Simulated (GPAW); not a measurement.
# Dielectric function of α-quartz with a bootstrap long-range kernel, at zero frequency and in the ultraviolet

Quartz serves as a window and prism material in the ultraviolet, where its refractive index is set by electronic transitions at higher energy. The random-phase approximation (RPA) omits the attraction between the excited electron and its hole. A kernel $-\alpha/q^2$ imitates that attraction at little cost, and we ask how much it raises the dielectric function of α-quartz for a field in the $xy$ plane (the ordinary ray). "Zero frequency" here means the electronic response with the nuclei held fixed.

## From the Dyson equation to a quadratic

Let $\bar\chi$ be the density response without the long-range Coulomb term $v_0=4\pi/q^2$ (atomic units), and $\bar v$ the remaining Coulomb terms, which produce the local fields. Then

$$\bar\chi=\chi_0+\chi_0(\bar v+f_{xc})\bar\chi,\qquad \varepsilon=1-v_0\bar\chi_{00}.$$

The first approximation is to let $f_{xc}=-\alpha/q^2$ act on the head of the matrix alone, the element with both reciprocal-lattice vectors zero. For that element $1/\bar\chi=1/\bar\chi_{RPA}-f_{xc}$ is then exact, and

$$\varepsilon-1=\frac{\varepsilon_{RPA}-1}{1-(\alpha/4\pi)(\varepsilon_{RPA}-1)}.$$

The second is the bootstrap condition, a prescription for the strength: $f_{xc}=\varepsilon^{-1}(0)/\chi_0(0)$. With $x=\varepsilon_{RPA}(0)-1$ and $x_0=\varepsilon_{IP}(0)-1$, where IP denotes independent particles without local fields, it reads

$$\frac{\alpha}{4\pi}=\frac{1}{\varepsilon(0)\,x_0}.$$

Inserting this at zero frequency gives

$$x_0\varepsilon^2-b\,\varepsilon+x=0,\qquad b=x+x_0+xx_0.$$

At $\varepsilon=1$ the left side equals $-xx_0<0$, so one root lies on each side of 1, and the larger is the physical one. Division by $x_0\varepsilon$ shows what the condition does:

$$\varepsilon-\varepsilon_{RPA}=\frac{x}{x_0}\left(1-\frac1\varepsilon\right).$$

For large $\varepsilon$ the rise tends to $x/x_0$, which is one unit only if local fields are negligible. A third approximation, $x_0\approx x$, simplifies the quadratic to $(\varepsilon-1)^2=\varepsilon x$.

## The numbers for quartz

The starting structure was taken from the Crystallography Open Database.

| quantity | symbol | value | unit | origin |
| --- | --- | --- | --- | --- |
| origin of the cell | $\text{cell}$ | measured (diffraction) | – | structure |
| k-point mesh of the calculation | $\mathbf{k}$ | 6×6×6 | – | setting of the run |
| cutoff for local fields | $E_{LF}$ | 60 | eV | setting of the run |
| Lorentzian broadening of the spectrum | $\eta$ | 0.1 | eV | setting of the run |
| least direct gap on the mesh, scissors shift included | $E_g^{dir}$ | 7.066 | eV | computed [1] |
| scissors shift in both calculations | $\Delta$ | 1 | eV | chosen condition |
| static RPA dielectric constant with local fields | $\varepsilon_{RPA}(0)$ | 2.274 | – | computed [2] |
| photon energy below the edge | $E_b$ | 4.95 | eV | chosen condition |
| RPA ε₁ there | $\varepsilon_{RPA}(E_b)$ | 2.481 | – | computed [2] |
| static constant without local fields (independent particles) | $\varepsilon_{IP}(0)$ | 2.398 | – | computed [2] |

[1] Computed: GPAW 26.7.0, DFT, LDA, plane-wave PAW (GPAW data sets), scalar-relativistic, bands on a dense mesh at fixed density.

[2] Computed: GPAW 26.7.0, DFT, LDA, plane-wave PAW (GPAW data sets), scalar-relativistic, linear-response TDDFT, optical limit.

The two susceptibilities are

$$x=2.274-1=1.274,\qquad x_0=2.398-1=1.398.$$

The simplest closure, $x_0\approx x$, gives

$$\varepsilon^{(1)}(0)=1+\frac{1.274}{2}+\sqrt{\frac{1.274^2}{4}+1.274}=1+0.637+1.296=2.933.$$

With $x_0$ kept,

$$b=1.274+1.398+1.274\times1.398=4.453,$$

$$\sqrt{b^2-4xx_0}=\sqrt{4.453^2-7.124}=3.564,$$

$$\varepsilon(0)=\frac{4.453+3.564}{2\times1.398}=2.867.$$

The rise over the RPA is $2.867-2.274=0.593$. The strength of the kernel follows as

$$\alpha=\frac{4\pi}{2.867\times1.398}=3.14,$$

whose nearness to $\pi$ is an accident.

The same static $\alpha$ is now used at 4.95 eV, a wavelength of roughly 0.25 µm. There $\varepsilon_{RPA}-1=1.481$, and

$$\varepsilon(E_b)=1+\frac{1.481}{1-3.14\times1.481/(4\pi)}=1+\frac{1.481}{0.6299}=3.351.$$

The rise has grown to $3.351-2.481=0.870$, because the denominator shrinks as the RPA response increases. With absorption negligible below the edge, the refractive index is $n=\sqrt{3.351}=1.831$.

A bound exciton would appear as a zero of the denominator below the edge. It requires

$$\varepsilon_c=1+\frac{4\pi}{3.14}=5.00.$$

Between zero and 4.95 eV, $\varepsilon_{RPA}$ grows by only 0.207. Continued as the square of the energy, this growth leads to roughly 2.7 at the direct edge. The onset of absorption will add something, but $\varepsilon_{RPA}$ stays finite at a three-dimensional band edge, so a bound state is unlikely in this model. This is an extrapolation, not a calculation at the edge.

## Against the full matrix solution

The reference solves the same Dyson equation with the kernel on all reciprocal-lattice vectors. It tests the restriction of the kernel to the head, not the bootstrap prescription, which both share.

| quantity | estimate | reference | unit | estimate less reference |
| --- | --- | --- | --- | --- |
| static constant, against the full matrix solution with the kernel on all reciprocal-lattice vectors | 2.867 | 2.906 (a) | – | −0.039 (−1.3 %) |
| static constant with ε₀ ≈ ε_RPA, same reference | 2.933 | 2.906 (a) | – | +0.027 (+0.9 %) |
| rise over the RPA | 0.593 | 0.632 (a) | – | −0.039 (−6.2 %) |
| ε₁ below the edge | 3.351 | 3.402 (a) | – | −0.051 (−1.5 %) |

(a) Full calculation, as in [2].

The closed form with $x_0$ kept is low by 0.039, and the sign can be argued. On the finite vectors the attractive kernel offsets part of $\bar v$, weakens the local fields and raises $\varepsilon$. If it falls off there as the Coulomb term does, it removes a fraction $\alpha/4\pi$, about a quarter, of $\bar v$. Local fields lower the constant by $2.398-2.274=0.124$, so about 0.03 of this would be restored in $\varepsilon_{RPA}$. Differentiating the quadratic gives $d\varepsilon/dx\approx1.6$ at fixed $x_0$, hence about 0.05 in $\varepsilon$, which is the right size. The same mechanism has the right sign for the miss at 4.95 eV.

The cruder closure comes closer only because two errors cancel: replacing $x_0$ by $x$ adds 0.066, while confining the kernel to the head loses 0.039.

## Is the rise right for quartz?

The measured refractive index of quartz, in the visible and near ultraviolet, lies much nearer to the RPA result than to that of the kernel. The bootstrap therefore overshoots here.

The chosen scissors shift of 1 eV leaves the gap too small, and a larger shift would lower $\varepsilon$. To bring $\varepsilon(0)$ back to the present RPA value, however, $x$ and $x_0$ would both have to fall by about 0.5, or some 40 %. A further shift of a few eV is unlikely to do that, since the weak dispersion shows that most of the response comes from transitions well above the edge. Nor would it remove the rise itself, which depends on the gap only through $x/x_0$ and $1-1/\varepsilon$.

## Use in design and experiment

The closed form is useful for predicting, from one RPA run, what a bootstrap calculation will give. An error of about 6 % in the rise is harmless when deciding whether the full run is worthwhile.

An index measurement can also test the kernel. At 4.95 eV the kernel raises $n$ by about 0.26 over the RPA, so a measurement good to a few hundredths separates the two.

For an optical component the computed index is not adequate. Even the error of the closed form against the full solution, just under 1 % in $n$, amounts to tens of wavelengths of optical path in a plate 1 mm thick, and the overshoot of the bootstrap is far larger. Such a design needs the measured index.

Wall times in the study that this comes from, which may hold more runs than are used here (GPAW, LDA, SiO2, 9 atoms, cutoff 450 eV), all on 1 thread of Arm Neoverse V2, shared host:

| run | k-mesh | local-field cutoff | runs | wall time |
| --- | --- | --- | --- | --- |
| SCF | 5×5×4 | – | 1 | 41 s |
| states at fixed density | 6×6×6 | – | 1 | 4.6 min |
| dielectric function | 6×6×6 | 60 eV | 2 | 42 to 43 s each |

Each time is that of one step. Some steps read the files of earlier runs, which need not all be listed here.
